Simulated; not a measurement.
**SiC (F-43m): B_Si, q = −1**

Wanted: the geometry of B_Si at charge −1 in SiC (F-43m), and the states that it brings. We take a cell of 54 host atoms with 1 Si taken out and 1 B put in.

Main program and level: unnamed code; plane-wave PAW DFT, r2SCAN; relaxation and single points of a defect supercell at fixed charge in a uniform background.

## 1. Starting point

The cell holds 54 atoms: 26 Si, 27 C and 1 B. Its edges and angles: a = 9.242 Å, b = 9.242 Å, c = 9.242 Å, α = 60.0°, β = 60.0°, γ = 60.0°. It derives from SiC (space group F-43m). Nearest the centre at fractional (0.333, 0.667, 0.667): B35 at 0.00 Å, C30 at 1.89 Å, C34 at 1.89 Å, C36 at 1.89 Å, C18 at 1.89 Å, Si25 at 3.08 Å, Si23 at 3.08 Å, Si13 at 3.08 Å. The cell carries charge −1.

Structure file:

```xyz
54
Lattice="0.0000 6.5349 6.5349 6.5349 0.0000 6.5349 6.5349 6.5349 0.0000" Properties=species:S:1:pos:R:3 pbc="T T T"
Si    0.0000    0.0000    0.0000
C     1.0891    1.0891    1.0891
Si    2.1783    2.1783    0.0000
C     3.2674    3.2674    1.0891
Si    4.3566    4.3566    0.0000
C     5.4457    5.4457    1.0891
Si    2.1783    0.0000    2.1783
C     3.2674    1.0891    3.2674
Si    4.3566    2.1783    2.1783
C     5.4457    3.2674    3.2674
Si    6.5349    4.3566    2.1783
C     7.6240    5.4457    3.2674
Si    4.3566    0.0000    4.3566
C     5.4457    1.0891    5.4457
Si    6.5349    2.1783    4.3566
C     7.6240    3.2674    5.4457
Si    8.7132    4.3566    4.3566
C     9.8023    5.4457    5.4457
Si    0.0000    2.1783    2.1783
C     1.0891    3.2674    3.2674
Si    2.1783    4.3566    2.1783
C     3.2674    5.4457    3.2674
Si    4.3566    6.5349    2.1783
C     5.4457    7.6240    3.2674
Si    2.1783    2.1783    4.3566
C     3.2674    3.2674    5.4457
Si    4.3566    4.3566    4.3566
C     5.4457    5.4457    5.4457
Si    6.5349    6.5349    4.3566
C     7.6240    7.6240    5.4457
Si    4.3566    2.1783    6.5349
C     5.4457    3.2674    7.6240
Si    6.5349    4.3566    6.5349
C     7.6240    5.4457    7.6240
B     8.7132    6.5349    6.5349
C     9.8023    7.6240    7.6240
Si    0.0000    4.3566    4.3566
C     1.0891    5.4457    5.4457
Si    2.1783    6.5349    4.3566
C     3.2674    7.6240    5.4457
Si    4.3566    8.7132    4.3566
C     5.4457    9.8023    5.4457
Si    2.1783    4.3566    6.5349
C     3.2674    5.4457    7.6240
Si    4.3566    6.5349    6.5349
C     5.4457    7.6240    7.6240
Si    6.5349    8.7132    6.5349
C     7.6240    9.8023    7.6240
Si    4.3566    4.3566    8.7132
C     5.4457    5.4457    9.8023
Si    6.5349    6.5349    8.7132
C     7.6240    7.6240    9.8023
Si    8.7132    8.7132    8.7132
C     9.8023    9.8023    9.8023
```

Known beforehand: the electronic dielectric constant, 7.06, and the static one, 10.43, computed on the host (DFPT, PBEsol, on the r2SCAN cell), and a cell off the functional's own equilibrium shifts the ionic part.

The cell's shortest repeat is 9.2 Å.

## 2. Relaxation, r2SCAN

Each atom starts 0.05 Å or so off its site in a random direction: a symmetric start keeps its symmetry, and would miss off-centre moves and Jahn–Teller distortions. Forces are taken on a 2×2×2 shifted mesh. The cell holds 1 electron more than the neutral one, with a uniform background that keeps it neutral on the whole.

File qm1.relax/input.yaml:

```yaml
crystal:
  lattice:
    - [0.0, 2.17829624, 2.17829624]
    - [2.17829624, 0.0, 2.17829624]
    - [2.17829624, 2.17829624, 0.0]
  atoms:
    - { symbol: Si, position: [0.0, 0.0, 0.0] }
    - { symbol: C, position: [0.25, 0.25, 0.25] }
  supercell: [3, 3, 3]
  defects: [{ substitution: { at: 34, symbol: B } }]
total_charge: -1
basis:
  ecutwfc: 500
  xc_grid: 2
hamiltonian:
  xc: r2scan
  pseudopotentials: { kind: paw, paw: { folder: soft_1 } }
kpoints:
  mp_grid: { grid: [2, 2, 2], shift: [0.5, 0.5, 0.5] }
scf:
  occupations: { method: fixed }
  max_iter: 60
output:
  forces: true
  charged_corrections: { epsilon: 7.06, static_epsilon: 10.43 }
relax:
  f_tol: 0.02
  max_steps: 80
  random_displacement: { amplitude: 0.05, seed: 4575 }
checkpoint:
  write: "../qm1.relax.run"
  compress: false
  write_wavefunctions: true
  write_every: 100000
```

Command:

```bash
> dft run input.yaml --threads 4 --pin off --max-ram 7536MiB --backend cpu --events-out ev --progress --plain --runs-dir out
```

Numbers of over 12 decimals in the logs are rounded to 6 here.

Log:

```text
[... repeated set-up lines and file paths are left out, and long positions are rounded to six places ...]
Engine: dft, aarch64-unknown-linux-gnu
Pseudopotentials: kind: paw
Pseudopotential: Si, paw, valence charge 4, recommended cutoff 500 eV (meta_gga), soft_1/Si.paw
Pseudopotential: C, paw, valence charge 4, recommended cutoff 500 eV (meta_gga), soft_1/C.paw
Pseudopotential: B, paw, valence charge 3, recommended cutoff 500 eV (meta_gga), soft_1/B.paw
Functional definition: r2SCAN
  parameter k0 = 0.174
  parameter k1 = 0.065
  parameter a1 = 4.9479
  exchange = r2scan_x(k0 = k0, k1 = k1, a1 = a1)
  correlation = r2scan_c
Crystal: 54 atoms, lattice volume = 558.142 Å³
Basis set: ecut = 500 eV, 14163 PW (Γ), exchange–correlation on 144×144×144 points (8 copies of the dense FFT grid, shifted against one another)
Bands: 162, of which v1, the nominal top of the filled ones, is band 108 counted from 1 (107 counted from 0)
Symmetry: 1 space group operations
k-points: 4 of 8 (time reversal used)
Non-local potential: Si, projectors of the file, l = 0: 2, l = 1: 2, l = 2: 1
Non-local potential: C, projectors of the file, l = 0: 2, l = 1: 2, l = 2: 1
Non-local potential: B, projectors of the file, l = 0: 2, l = 1: 2, l = 2: 1
PAW form: soft (Blöchl's): semilocal exchange-correlation on the pseudo side does not see the compensation charge
PAW frozen core: Si, regenerated for the run's functional (the file was generated under x = pbe(κ = 0.804, μ = 0.219515), c = pbe(β = 0.066725))
PAW frozen core: C, regenerated for the run's functional (the file was generated under x = pbe(κ = 0.804, μ = 0.219515), c = pbe(β = 0.066725))
PAW frozen core: B, regenerated for the run's functional (the file was generated under x = pbe(κ = 0.804, μ = 0.219515), c = pbe(β = 0.066725))
PAW one-centre angular grid: Si, 302 points (default); XC on 160 Gauss nodes
PAW one-centre angular grid: C, 302 points (default); XC on 219 of its mesh's 2255 points in the sphere
PAW one-centre angular grid: B, 302 points (default); XC on 223 of its mesh's 2233 points in the sphere
Initial density: superposition of atomic densities (chi_scale 0.1, normalization cell, long waves kept (reshape's long-wave potential 0.04 eV rms))
Initial wavefunctions: pseudopotential atomic-orbital guess
Functional: x = r2scan, c = r2scan; τ floored in thin density (d = 2e-4 eV/Å³)
SCF iter   1: F=—  HF=-23596.854680 eV  |F-HF|=—  |Δ(HF+E_count)|=         —  Δρ=1.30e-1  dr2=1.16e2  dr2_τ=1.36e1  ethr=3.10e-3  ⟨swp⟩=5.0  Hψ=2267  notcnv=0  defer=204
preconditioner: auto → Resta (q_TF=auto, 2.329 Å⁻¹)  ε∞=3.9  [insulator: Δε(μ)=3.430 eV  Ē_g=13.549 eV  n_scr=112 (ndim 8)  ℏωp=23.1 eV  f_vac=0.000  ε∞_Penn≈3.9]
SCF iter   2: F=—  HF=-23568.367279 eV  |F-HF|=—  |Δ(HF+E_count)|=    2.85e1  Δρ=4.89e-2  dr2=1.25e1  dr2_τ=1.30e0  ethr=3.10e-3  ⟨swp⟩=3.8  Hψ=1490  notcnv=0  defer=198
SCF iter   3: F=—  HF=-23569.103260 eV  |F-HF|=—  |Δ(HF+E_count)|=   7.36e-1  Δρ=1.86e-2  dr2=1.27e0  dr2_τ=4.39e-2  ethr=3.10e-3  ⟨swp⟩=2.0  Hψ=869  notcnv=0  defer=204
SCF iter   4: F=—  HF=-23569.344851 eV  |F-HF|=—  |Δ(HF+E_count)|=   2.42e-1  Δρ=1.75e-3  dr2=1.21e-2  dr2_τ=1.78e-3  ethr=5.90e-4  ⟨swp⟩=3.0  Hψ=903  notcnv=0  defer=204
SCF iter   5: F=—  HF=-23569.346563 eV  |F-HF|=—  |Δ(HF+E_count)|=   1.71e-3  Δρ=4.96e-4  dr2=1.32e-3  dr2_τ=1.81e-4  ethr=5.61e-6  ⟨swp⟩=2.0  Hψ=842  notcnv=0  defer=208
SCF iter   6: F=—  HF=-23569.346485 eV  |F-HF|=—  |Δ(HF+E_count)|=   7.75e-5  Δρ=1.25e-4  dr2=9.87e-5  dr2_τ=1.03e-5  ethr=6.10e-7  ⟨swp⟩=2.0  Hψ=995  notcnv=0  defer=208
SCF iter   7: F=-23569.346498 eV  HF=-23569.346498 eV  |F-HF|=6.69e-7  |Δ(HF+E_count)|=   1.27e-5  Δρ=2.79e-5  dr2=3.50e-6  dr2_τ=1.82e-7  ethr=4.63e-9  ⟨swp⟩=5.0  Hψ=2226  notcnv=0
SCF 1 converged in 7 iterations: F = -23569.346498 eV  dr2 = 3.50e-6
  greatest PAW one-centre occupation: 0.666 electrons in one spin orbital (limit 2), on the C atom at site 47 (counted from 0), in its partial waves of l = 0
relax step   1: F+E_penalty+E_count = -23569.34649838 eV  Δ(F+E_penalty+E_count) = +0.000e0 eV  max|allowed force component| = 2.397e0 eV/Å  Δτ_max = 0.0000 Å  (7 SCF iters, dr2 threshold 1.00e-5 eV, accepted)
[... the SCF cycles and remarks between the steps are left out from here to the last step ...]
relax step   2: F+E_penalty+E_count = -23570.93698873 eV  Δ(F+E_penalty+E_count) = -1.590e0 eV  max|allowed force component| = 1.109e0 eV/Å  Δτ_max = 0.1035 Å  (5 SCF iters, dr2 threshold 1.00e-4 eV, accepted)
relax step   3: F+E_penalty+E_count = -23571.40791777 eV  Δ(F+E_penalty+E_count) = -4.709e-1 eV  max|allowed force component| = 8.099e-2 eV/Å  Δτ_max = 0.0443 Å  (5 SCF iters, dr2 threshold 7.69e-5 eV, accepted)
relax step   4: F+E_penalty+E_count = -23571.41012195 eV  Δ(F+E_penalty+E_count) = -2.204e-3 eV  max|allowed force component| = 7.990e-3 eV/Å  Δτ_max = 0.0047 Å  (5 SCF iters, dr2 threshold 4.10e-7 eV, accepted)
iter 1 solved again at ethr=1.61e-11 eV; its pass at ethr=3.10e-3 eV (dr2=3.47e-8 eV) is discarded
SCF iter   1: F=—  HF=-23571.410122 eV  |F-HF|=—  |Δ(HF+E_count)|=         —  Δρ=2.35e-6  dr2=3.46e-8  dr2_τ=5.89e-9  ethr=1.61e-11  ⟨swp⟩=1.0  Hψ=1528  notcnv=0  defer=189
SCF iter   2: F=-23571.410122 eV  HF=-23571.410122 eV  |F-HF|=2.65e-9  |Δ(HF+E_count)|=  8.66e-10  Δρ=1.04e-6  dr2=5.46e-9  dr2_τ=4.02e-10  ethr=1.60e-11  ⟨swp⟩=4.0  Hψ=1588  notcnv=0
SCF 5 converged in 2 iterations: F = -23571.410122 eV  dr2 = 5.46e-9
relax step   5: F+E_penalty+E_count = -23571.41012197 eV  Δ(F+E_penalty+E_count) = -1.367e-8 eV  max|allowed force component| = 7.996e-3 eV/Å  Δτ_max = 0.0000 Å  (2 SCF iters, accepted)
NSCF: frozen V_eff on 4 k-points
the band table was solved once a step of the walk had ended and its energy, with any forces and stress, was formed, with the checks that follow a solve (3857 applications of the Hamiltonian). They found nothing against the state; [...]
iter 1 solved again at ethr=2.53e-12 eV; its pass at ethr=3.10e-3 eV (dr2=5.46e-9 eV) is discarded
SCF iter   1: F=—  HF=-23571.410122 eV  |F-HF|=—  |Δ(HF+E_count)|=         —  Δρ=1.04e-6  dr2=5.45e-9  dr2_τ=4.01e-10  ethr=2.53e-12  ⟨swp⟩=2.0  Hψ=2234  notcnv=0
SCF iter   2: F=-23571.410122 eV  HF=-23571.410122 eV  |F-HF|=1.33e-9  |Δ(HF+E_count)|=   2.13e-9  Δρ=6.43e-7  dr2=2.05e-9  dr2_τ=4.25e-11  ethr=2.52e-12  ⟨swp⟩=3.0  Hψ=1318  notcnv=0
SCF 6 converged in 2 iterations: F = -23571.410122 eV  dr2 = 2.05e-9
NSCF: frozen V_eff on 4 k-points
the band table was solved once a step of the walk had ended and its energy, with any forces and stress, was formed, with the checks that follow a solve (2409 applications of the Hamiltonian). They found nothing against the state; [...]
SCF converged after 2 iterations
Free energy (F): -23571.410122 eV
Harris-Foulkes:  -23571.410122 eV  (|F-HF|=1.33e-9)
Internal energy: -23571.410122 eV  (E = F + TS)
E sigma→0 (E₀):  -23571.410122 eV
Fermi energy:    9.243527 eV
--- Per-component energies (eV) ---
  E_band       = 664.080884
  E_kinetic    = 3613.791953
  E_local      = -2578.646915  (includes V_loc(G=0)·N_el)
  E_nonlocal   = 1175.467354
  E_hartree    = 867.371339
  E_xc         = -2721.138021
  E_vxc        = -3175.945106  (∫ρ·V_xc dr)
  E_paw        = -16298.571190  (= ΣΔE_a)
  E_vpaw       = -253.549711  (= ΣTr[D̂ρ^β])
  E_aug_tail   = 0.000384  (compensation charges beyond the density's cutoff)
  E_vtau       = 148.220271  (kinetic-family band-sum trace: ∫τ·v_τ [+ j·A + Jᵃ·Aᵃ] dr)
  E_ewald      = -7627.010428
  E_core_change = -2.674598  (= ΣΔE_core)
  E_smearing   = -0.000000  (= −TS)
  E_closure    = 0.000000  (closes the sum)
  E_deformation_potential = -17.871328  (in the stress; not in F)
  Σ components = -23571.410122   (vs F -23571.410122, Δ=0.00e0)
--- Forces (eV/Å), atoms counted from 1 ---
  atom   1  Si    -0.00130084     0.00102952    -0.00020881
  atom   2  C      0.00049008    -0.00071662     0.00142441
  [... 2 atoms left out ...]
  atom   5  Si    -0.00048006     0.00013323    -0.00283840
  [... 7 atoms left out ...]
  atom  13  Si    -0.00286272    -0.00038964    -0.00014846
  [... 4 atoms left out ...]
  atom  18  C      0.00624065     0.00057321     0.00258497
  [... 4 atoms left out ...]
  atom  23  Si    -0.00091541    -0.00128857    -0.00220559
  [... 6 atoms left out ...]
  atom  30  C     -0.00285638     0.00803976     0.00295706
  atom  31  Si    -0.00166857    -0.00158268    -0.00255443
  [... 2 atoms left out ...]
  atom  34  C      0.00166735     0.00460746     0.00800559
  atom  35  B      0.00275815     0.00129172    -0.00208495
  atom  36  C     -0.00069426     0.00174366     0.00719733
  [... 16 atoms left out ...]
  atom  53  Si    -0.00109298    -0.00090839    -0.00308643
  [... 1 atom left out ...]
  max |Σ_I F_I| component: 4.27e-3 eV/Å
--- Charged-cell corrections in eV (Makov–Payne, q = -1.000 e, ε = 10.430) ---
  F (periodic)     = -23571.410122  (uncorrected; the corrections below are reported, never added to it)
  E_corr1          = +0.242156  (monopole, q²α_M/2εL)
  F Makov-Payne    = -23571.167966  (F + E_corr1; no measured alignment; for a localised charge, not one spread in a band: unchecked)
  no potential alignment in this run, which stands beside a crystal: run the host's input off dft write-host-input, and read the two finished runs by dft place-levels (neither reads a slab, a wire or a sheet, whose cell leaves a vacuum)
--- Band table (eV) ---
  k-point 0: bands = ["-6.8047", "-5.7104", "-5.0338", "-5.0338", [... 154 left out ...] "17.6909", "17.7337", "18.1388", "18.1389"]
  k-point 1: bands = ["-6.4402", "-6.0648", "-5.7051", "-5.3636", [... 154 left out ...] "17.7788", "17.8496", "17.8590", "17.9678"]
  [... further k-points left out ...]
--- Relaxed structure (5 steps of the walk, 5 accepted, 0 SCFs on fresh bases) ---
  F+E_penalty+E_count = -23571.41012197 eV   max|allowed force component| = 7.996e-3 eV/Å
  atoms:
    - { symbol: Si, position: [-0.001063, 0.000679, -0.000159] }
    - { symbol: C, position: [0.081936, 0.084368, 0.083549] }
    [... 2 atoms left out ...]
    - { symbol: Si, position: [0.002159, -0.003546, 0.667353] }
    [... 7 atoms left out ...]
    - { symbol: Si, position: [0.002149, 0.668210, -0.004390] }
    [... 4 atoms left out ...]
    - { symbol: C, position: [0.096132, 0.746300, 0.745460] }
    [... 4 atoms left out ...]
    - { symbol: Si, position: [0.332426, -0.003597, 0.667378] }
    [... 6 atoms left out ...]
    - { symbol: C, position: [0.410466, 0.431975, 0.745462] }
    - { symbol: Si, position: [0.332429, 0.668203, -0.004420] }
    [... 2 atoms left out ...]
    - { symbol: C, position: [0.410481, 0.746304, 0.431093] }
    - { symbol: B, position: [0.331859, 0.667675, 0.666800] }
    - { symbol: C, position: [0.410446, 0.746264, 0.745463] }
    [... 16 atoms left out ...]
    - { symbol: Si, position: [0.660598, 0.668223, 0.667386] }
    [... 1 atom left out ...]
```

It took 2 min on 4 threads of Arm Neoverse V1, shared host; peak memory 2.7 GiB.

The steps of the relaxation:

| step | energy less that of the first step (eV) | largest force component (eV/Å) |
| --- | --- | --- |
| 1 | 0.0000 | 2.3974 |
| 2 | -1.5905 | 1.1089 |
| 3 | -2.0614 | 0.0810 |
| 4 | -2.0636 | 0.0080 |
| 5 | -2.0636 | 0.0080 |

The atoms that moved most (Å, from the sites as typed, ahead of the random displacement, the mean shift of all atoms taken out):

```csv
atom,dx,dy,dz,length
C36,-0.062,-0.062,-0.063,0.108
C30,0.062,-0.062,0.062,0.108
C34,0.062,0.062,-0.062,0.107
C18,-0.062,0.062,0.062,0.107
Si53,0.007,-0.027,-0.027,0.039
Si23,-0.027,0.007,-0.027,0.039
Si31,-0.027,-0.027,0.007,0.039
Si47,0.027,-0.027,-0.007,0.039
```

The largest force component ends at 0.0080 eV/Å, within the tolerance of 0.02 eV/Å. The energy fell by 2.06 eV, counted from the randomly displaced start.

Neighbours of B35 at the end:

```csv
atom,distance (Å)
C30,1.779
C34,1.779
C18,1.779
C36,1.780
Si33,3.042
Si17,3.042
Si29,3.042
Si51,3.043
Si47,3.043
Si5,3.043
Si21,3.043
Si13,3.043
Si25,3.043
Si23,3.043
Si53,3.043
Si31,3.044
```

(Continued in part 2 of 2.)

[Logs are printed without paths, hosts, clocks, repeated set-up lines and the standing remarks that a program may print on its own settings, such as how far it seeks lower states.]

[Hosts, paths, dates, database ids (printed as entryN), source tags and the programs' standing remarks are cut or masked in the printed files.]

[A defect's name tells the site on which it was built; relaxed atoms can leave that site.]

[For some hosts the program warned that the k-mesh of the response run may be too coarse for force constants and the static dielectric constant; such warnings are not shown here.]
